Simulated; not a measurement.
# The substitutional impurity Ba_B in BP (F-43m) at charge +1, part 2 of 2

Wanted: the geometry of Ba_B at charge +1 in BP (F-43m), and the states that it brings. We take a cell of 54 host atoms with 1 B taken out and 1 Ba put in.

Plane-wave PAW DFT, r2SCAN; relaxation and single points of a defect supercell at fixed charge in a uniform background.

So far: Starting point; Relaxing the atoms, r2SCAN.

## Step 3: Single point on the relaxed structure

Level of this step: plane-wave PAW DFT, r2SCAN; single point of a charged defect supercell on the structure relaxed with r2SCAN; PAW set soft_1.

This run also reports how far each state near the gap is spread.

File qp1.point/input.yaml:

```yaml
crystal:
  checkpoint: "../qp1.relax.run"
  host: checkpoint
total_charge: 1
basis:
  ecutwfc: 500
  xc_grid: 2
hamiltonian:
  xc: r2scan
  pseudopotentials: { kind: paw, paw: { folder: soft_1 } }
kpoints:
  mp_grid: { grid: [2, 2, 2], shift: [0.5, 0.5, 0.5] }
scf:
  occupations: { method: fixed }
  max_iter: 80
output:
  forces: true
  eigenvalues: true
  charged_corrections:
    epsilon: 9.31
    static_epsilon: 9.42
    defect_position: [0.666667, 0.333333, 0.666667]
  eigenstates: { localisation: true }
  populations: true
  band_densities: [{ bands: [v1, v1] }, { bands: [c1, c1] }]
  write_density: true
  write_potential: true
  volumetric_format: npy
  elf: true
checkpoint:
  read: "../qp1.relax.run"
  write: "../qp1.point.run"
  compress: false
  write_wavefunctions: false
  write_every: 100000
```

Started as:

```sh
$ dft run input.yaml --threads 4 --pin off --max-ram 7536MiB --backend cpu --events-out ev --progress --plain --runs-dir out
```

Numbers of over 12 decimals in the logs are rounded to 6 here.

Log:

```text
[...]
crystal.checkpoint: the structure is that of <dir>, a `relax` run, at its step 13: its result, under r2scan at a charge of 1 e; 54 atoms read, 0 with a starting moment; crystal.structure_sha256 for this input is
[...]
Crystal: 54 atoms, lattice volume = 630.129 Å³
Basis set: ecut = 500 eV, 16049 PW (Γ), exchange–correlation on 144×144×144 points (8 copies of the dense FFT grid, shifted against one another)
Bands: 165, of which v1, the nominal top of the filled ones, is band 111 counted from 1 (110 counted from 0)
Symmetry: 1 space group operations
[...]
k-points: 4 of 8 (time reversal used)
[...]
SCF iter   1: F=—  HF=-30559.795923 eV  |F-HF|=—  |Δ(HF+E_count)|=         —  Δρ=9.66e-7  dr2=4.64e-9  dr2_τ=8.91e-11  ethr=6.63e-12  ⟨swp⟩=3.0  Hψ=1547  notcnv=0
[...]
SCF iter   2: F=-30559.795923 eV  HF=-30559.795923 eV  |F-HF|=1.00e-9  |Δ(HF+E_count)|=   1.61e-9  Δρ=6.14e-7  dr2=1.87e-9  dr2_τ=2.84e-11  ethr=2.09e-12  ⟨swp⟩=8.0  Hψ=3077  notcnv=0
SCF 1 converged in 2 iterations: F = -30559.795923 eV  dr2 = 1.87e-9
[...]
SCF converged after 2 iterations
Free energy (F): -30559.795923 eV
[...]
Internal energy: -30559.795923 eV  (E = F + TS)
E sigma→0 (E₀):  -30559.795923 eV
Fermi energy:    10.215206 eV
[...]
--- Forces (eV/Å), atoms counted from 1 ---
  atom   1  B      0.00054821    -0.00104917    -0.00022595
  atom   2  P      0.00052083     0.00534767    -0.00178652
  [... 8 atoms left out ...]
  atom  11  B     -0.00470264     0.00634301     0.00778511
  [... 10 atoms left out ...]
  atom  22  P     -0.00496324     0.00279709     0.00659685
  [... 1 atom left out ...]
  atom  24  P      0.00342449    -0.00211023     0.00768528
  [... 3 atoms left out ...]
  atom  28  P     -0.00249474     0.00230247    -0.00300441
  [... 6 atoms left out ...]
  atom  35  B      0.00027454    -0.00145537     0.00113477
  [... 4 atoms left out ...]
  atom  40  P     -0.00424169    -0.00544563    -0.00430992
  [... 2 atoms left out ...]
  atom  43  B     -0.00536890    -0.00425475     0.00126288
  [... 3 atoms left out ...]
  atom  47  Ba     0.00139423    -0.00352472     0.00334867
  [... 3 atoms left out ...]
  atom  51  B      0.00085224    -0.00076690     0.00148546
  [... 1 atom left out ...]
  atom  53  B      0.00043635    -0.00058071     0.00120006
  [... 1 atom left out ...]
  max |Σ_I F_I| component: 2.08e-3 eV/Å
--- Charged-cell corrections in eV (Makov–Payne, q = +1.000 e, ε = 9.310 of the electrons, 9.420 with the ions) ---
[...]
E_corr1          = +0.260537  (monopole, q²α_M/2εL)
  F Makov-Payne    = n/a  (the rows are of the electrons' constant alone; dft place-levels tells what screens the charge)
[...]
--- Band table (eV) ---
[...]
[... further k-points left out ...]
--- Löwdin populations: 54 sites ---
  site symbol       q [e]
     0      B      3.6367
     1      P      4.2599
  [... 8 atoms left out ...]
    10      B      3.6756
  [... 10 atoms left out ...]
    21      P      4.6057
  [... 1 atom left out ...]
    23      P      4.5664
  [... 3 atoms left out ...]
    27      P      4.8079
  [... 6 atoms left out ...]
    34      B      3.6539
  [... 4 atoms left out ...]
    39      P      4.5600
  [... 2 atoms left out ...]
    42      B      3.6782
  [... 3 atoms left out ...]
    46     Ba      8.0461
  [... 3 atoms left out ...]
    50      B      3.6549
  [... 1 atom left out ...]
    52      B      3.6598
  [... 1 atom left out ...]
  spilling = 0.010531 (of n_electrons = 222.000000)
--- Band densities, each state counted as filled ---
  window                                       electrons  max residual (eV)  cut levels
  bands: [v1, v1]                               2.000000             2.1e-9           0
  bands: [c1, c1]                               2.000000             1.4e-5           0
```

The job ended after 10 s (4 threads of Intel Xeon 6975P-C (Granite Rapids), shared host; peak memory 2.7 GiB; 38 s of CPU time).

From eigenstates.tsv, first k-point; energies on the run's zero. The participation number counts the atoms that a state is spread over, of 54; bands count from 0.

| spin | band | energy (eV) | occupation | participation | largest share on | share |
| --- | --- | --- | --- | --- | --- | --- |
| both | 105 | 8.655 | 2.00 | 43.6 | B43 | 0.04 |
| both | 106 | 8.724 | 2.00 | 27.0 | P24 | 0.10 |
| both | 107 | 8.994 | 2.00 | 37.0 | P28 | 0.09 |
| both | 108 | 9.223 | 2.00 | 48.0 | P40 | 0.03 |
| both | 109 | 9.833 | 2.00 | 16.1 | P22 | 0.19 |
| both | 110 | 10.048 | 2.00 | 19.7 | P28 | 0.17 |
| both | 111 | 10.271 | 0.00 | 22.7 | P40 | 0.11 |
| both | 112 | 11.610 | 0.00 | 47.8 | P24 | 0.04 |
| both | 113 | 11.615 | 0.00 | 50.2 | P22 | 0.03 |
| both | 114 | 11.665 | 0.00 | 46.9 | P22 | 0.04 |
| both | 115 | 11.956 | 0.00 | 45.8 | P48 | 0.04 |

Under r2SCAN at the first k-point of a 2×2×2 shifted mesh, the highest filled state is spread over 20 of 54 atoms, and the lowest empty one, 0.22 eV above it, is spread over 23 of 54 atoms.

Löwdin populations of the atoms near the centre, and their excess over far atoms of the same element, which can also hold differences between inequivalent host sites (the log counts sites from 0):

| atom | distance from the centre (Å) | electrons | excess |
| --- | --- | --- | --- |
| Ba47 | 0.58 | 8.046 | - |
| P28 | 2.17 | 4.808 | 0.552 |
| P40 | 2.71 | 4.560 | 0.304 |
| P24 | 2.72 | 4.566 | 0.310 |
| P22 | 2.81 | 4.606 | 0.349 |
| B53 | 3.22 | 3.660 | 0.029 |
| B51 | 3.22 | 3.655 | 0.024 |
| B35 | 3.23 | 3.654 | 0.023 |

Smooth density of the highest filled band in the bc plane at fractional x = 0.667, through the centre, with atoms of B and Ba within 0.45 Å of it.

Ten steps, logarithmic in the rise over the least value, from '0' (0.000 Å⁻³) to '9' (0.074 Å⁻³), each cell a mean:
```
443334444554432100233322222
343345554555444200123322222
233335665444444310001111111
234423565432223331000001221
235653455322102343100012332
235676555323311454211012343
434566555445542365344212454
554455555457775256566532565
555444556468998445577763467
544455566447999724446775466
432345565436899734533665345
321234555324678624542244324
211222444322345425543012212
100122234322111245542001222
210123344432101366532111223
222234565443212456555432122
233335677654333344578764212
223334567754443332478875311
111223455554333331246664232
211124664322112321013432454
411224676420001222000102566
522334678641000232100003577
631333478752000133100002577
432233346643210012222112345
```
Columns run along b (9.6 Å), rows up along c (9.6 Å). Atoms in or near the plane, at fractional coordinates: B at (0.00, 0.01), B at (0.00, 0.33), B at (0.00, 0.66), B at (0.34, 0.00), B at (0.34, 0.32), Ba at (0.26, 0.69), B at (0.67, 0.00), B at (0.67, 0.33), B at (0.67, 0.67).

Smooth density of the lowest empty band in the bc plane at fractional x = 0.667, through the centre, with atoms of B and Ba within 0.45 Å of it.

Ten steps, logarithmic in the rise over the least value, from '_' (0.02 × 1e-2 Å⁻³) to '@' (4.41 × 1e-2 Å⁻³), each cell a mean:
```
--++********++++++****==------::....::::::..::--======
..--**##%%%%##**++******++++++==::....::....::==++++==
::..==**##%%%%##++====++++**++==::..______..::==++++==
::....--++######++==----========::________..--==++++==
::..__..::==****++==::::::::::::........__..::======--
__....::--++++****++==::::::::..::----::..__..::====--
..--------==++******++--::::::::--======::______::====
==++++++==--==++++++++==------::----==++==..__..::::==
++********++==++**++------------::::==**++--..--======
++**********++******++--::------::::==++++==--==++++++
----==++**##**++****++------====--::::======----++++==
::::--==++******++++==------====--::::::::::::--======
::::--====++******++==--------==--::............--==--
--::--====--==******++==--::------::::::..______::--==
==--::::::--==++**##**++==::::--====--==--::____..--==
======::::==**%%######**++==::::====++**++==::..::----
====++==--++##@@@@@@**++++++==::::--++####++--::--====
======++++++**%%@@@@%%++======--..::==****++----==++==
::::--==++**++++######++----====::..::--==--::==++++==
::..::::--**####++====--::::----::........__..++****++
::..----::++%%@@%%**--..__....::::..________..==****++
==..--++==::**@@@@%%**--______..::..__________::==****
++==::====----##@@@@##==..______..::..______....::==++
++**==--------==**##**==..______............::::----==
```
Columns run along b (9.6 Å), rows up along c (9.6 Å). Atoms in or near the plane, at fractional coordinates: B at (0.00, 0.01), B at (0.00, 0.33), B at (0.00, 0.66), B at (0.34, 0.00), B at (0.34, 0.32), Ba at (0.26, 0.69), B at (0.67, 0.00), B at (0.67, 0.33), B at (0.67, 0.67).

Electrostatic potential energy in the bc plane at fractional x = 0.667, through the centre, with atoms of B and Ba within 0.45 Å of it. With pseudopotentials it is smooth inside the atoms' cores, unlike the true potential.

Ten even steps from '_' (-33 eV) to '@' (12 eV), each cell a mean:
```
__..**%%%%##%%##--____++%%####%%##--____++%%####%%##--
****##%%%%%%%%%%%%**==**%%**====####++==**%%**====##%%
@@@@@@@@@@%%%%@@@@@@@@%%%%##--::==##%%%%%%%%##==::==##
@@@@@@%%%%##%%%%@@@@@@@@@@%%##====##@@@@@@@@%%##==++##
@@@@@@%%**====++##@@@@@@@@@@@@%%##%%@@@@@@@@@@@@%%##%%
%%@@@@##==______--##@@@@@@@@@@%%####%%@@@@@@@@@@%%####
==%%@@%%++________--##@@@@@@@@%%==::--##@@@@@@@@##==::
__==%%%%##::________++%%@@@@@@%%==____::##@@@@@@%%--__
__..##%%%%**::______==%%@@@@%%%%##::__..**%%######**..
====##%%%%%%##==----**%%@@%%****####++++##%%++--==####
%%%%%%%%%%%%%%%%####%%%%@@%%**====##%%%%@@%%**--::++##
@@@@@@%%%%##%%@@@@@@@@@@@@@@%%**==**%%@@@@@@%%**==++##
@@@@@@@@%%%%%%@@@@@@@@@@@@@@@@%%####%%@@@@@@@@%%####%%
%%@@@@@@@@%%%%%%%%%%@@@@@@@@@@@@####%%@@@@@@@@@@%%####
--##@@@@@@@@%%++--==##@@@@@@@@%%==::--##@@@@@@@@%%==..
__--##@@@@@@%%++____::##@@@@@@%%==____::##@@@@@@%%==__
__..**%%########--____++%%########::__..**%%##**####::
++++##%%**--==**##==--**%%**====####++==##%%++--==**##
%%%%@@%%##--::==##%%%%%%%%##==::==##%%%%@@%%**--::==##
@@@@@@@@%%**==++##@@@@@@@@%%##====##@@@@@@@@%%**==++##
@@@@@@@@@@%%%%##%%@@@@@@@@@@@@%%##%%@@@@@@@@@@@@%%##%%
%%@@@@@@@@@@%%####%%@@@@@@@@@@%%####%%@@@@@@@@@@%%##**
::##%%@@%%%%%%++::--##@@@@@@@@%%==::--##@@@@@@@@%%--..
__::##%%##%%%%++____..##@@@@@@%%==____::##@@@@@@%%==__
```
Columns run along b (9.6 Å; values clipped at the 3rd and 97th percentile), rows up along c (9.6 Å). Atoms in or near the plane, at fractional coordinates: B at (0.00, 0.01), B at (0.00, 0.33), B at (0.00, 0.66), B at (0.34, 0.00), B at (0.34, 0.32), Ba at (0.26, 0.69), B at (0.67, 0.00), B at (0.67, 0.33), B at (0.67, 0.67).

From the caveats of place-levels on the r2SCAN run of this state at a 2×2×2 shifted mesh, each cut to its opening words:

- charge +1: it parts from the run at its places by a charge that spreads by about 2.3 Å along one vector (1.4 Å or more is wide), by its potential at epsilon 9.31, taken [...]
- charge +1: its alignment with the host at atomic sites is doubtful: the mean over the far sites moves by -0.0954 eV from their farther parts to their nearer, more than [...]
- charge +1: the far atoms show a dipole or second moment of the defect's charge, for which the correction takes or leaves out 0.474 eV: further moments aren't read, and [...]

## Step 4: Outcome

- charge: +1
- total moment: none, the run has no spin polarisation
- energy gained in the first finished relaxation of this state as set up: 24.65 eV, from the randomly displaced start
- largest displacement from the ideal sites: 0.85 Å
- neighbours of Ba47: P 2.63, P 2.63, P 2.63, P 2.74, B 2.79, B 2.83, B 2.84 Å
- move of Ba47 off its site: 0.58 Å
- highest filled state at the first k-point: spread over 20 of 54 atoms
- lowest empty state at the first k-point: 0.22 eV above it, spread over 23 of 54 atoms

What this shows: At charge +1 the cell relaxes by 24.65 eV from its start (a figure that depends in part on that start) in its first finished relaxation; after the last one (r2SCAN) atoms stand up to 0.85 Å from the ideal sites; at the first k-point the highest filled state is spread over 20 of 54 atoms and the lowest empty one lies 0.22 eV above it. place-levels (r2SCAN) holds charge +1 at 0 μB (lowest) and 2 μB (0.09 eV over the lowest), and puts (+1/0) at 0.51 eV above the valence top, with a gap of 1.41 eV. The energy fell by 24.648 eV from the randomly displaced start; against the sites as typed, P22 ends farthest off, by 0.85 Å, once the mean shift is taken out. Against a neutral run at the same places, place-levels reads the difference in charge as wide (2.26 Å where it is widest against the cell, wide from 1.36 Å); the carrier so read can be that of either run. What this leaves open: r2SCAN makes the gap too small and tends to spread out bound carriers; spin–orbit coupling, which can matter with heavy atoms, is left out.

[Logs are printed without paths, hosts, clocks, repeated set-up lines and the standing remarks that a program may print on its own settings, such as how far it seeks lower states.]

[Hosts, paths, dates, database ids (printed as entryN), source tags and the programs' standing remarks are cut or masked in the printed files.]

[A defect's name tells the site on which it was built; relaxed atoms can leave that site.]

[For some hosts the program warned that the k-mesh of the response run may be too coarse for force constants and the static dielectric constant; such warnings are not shown here.]
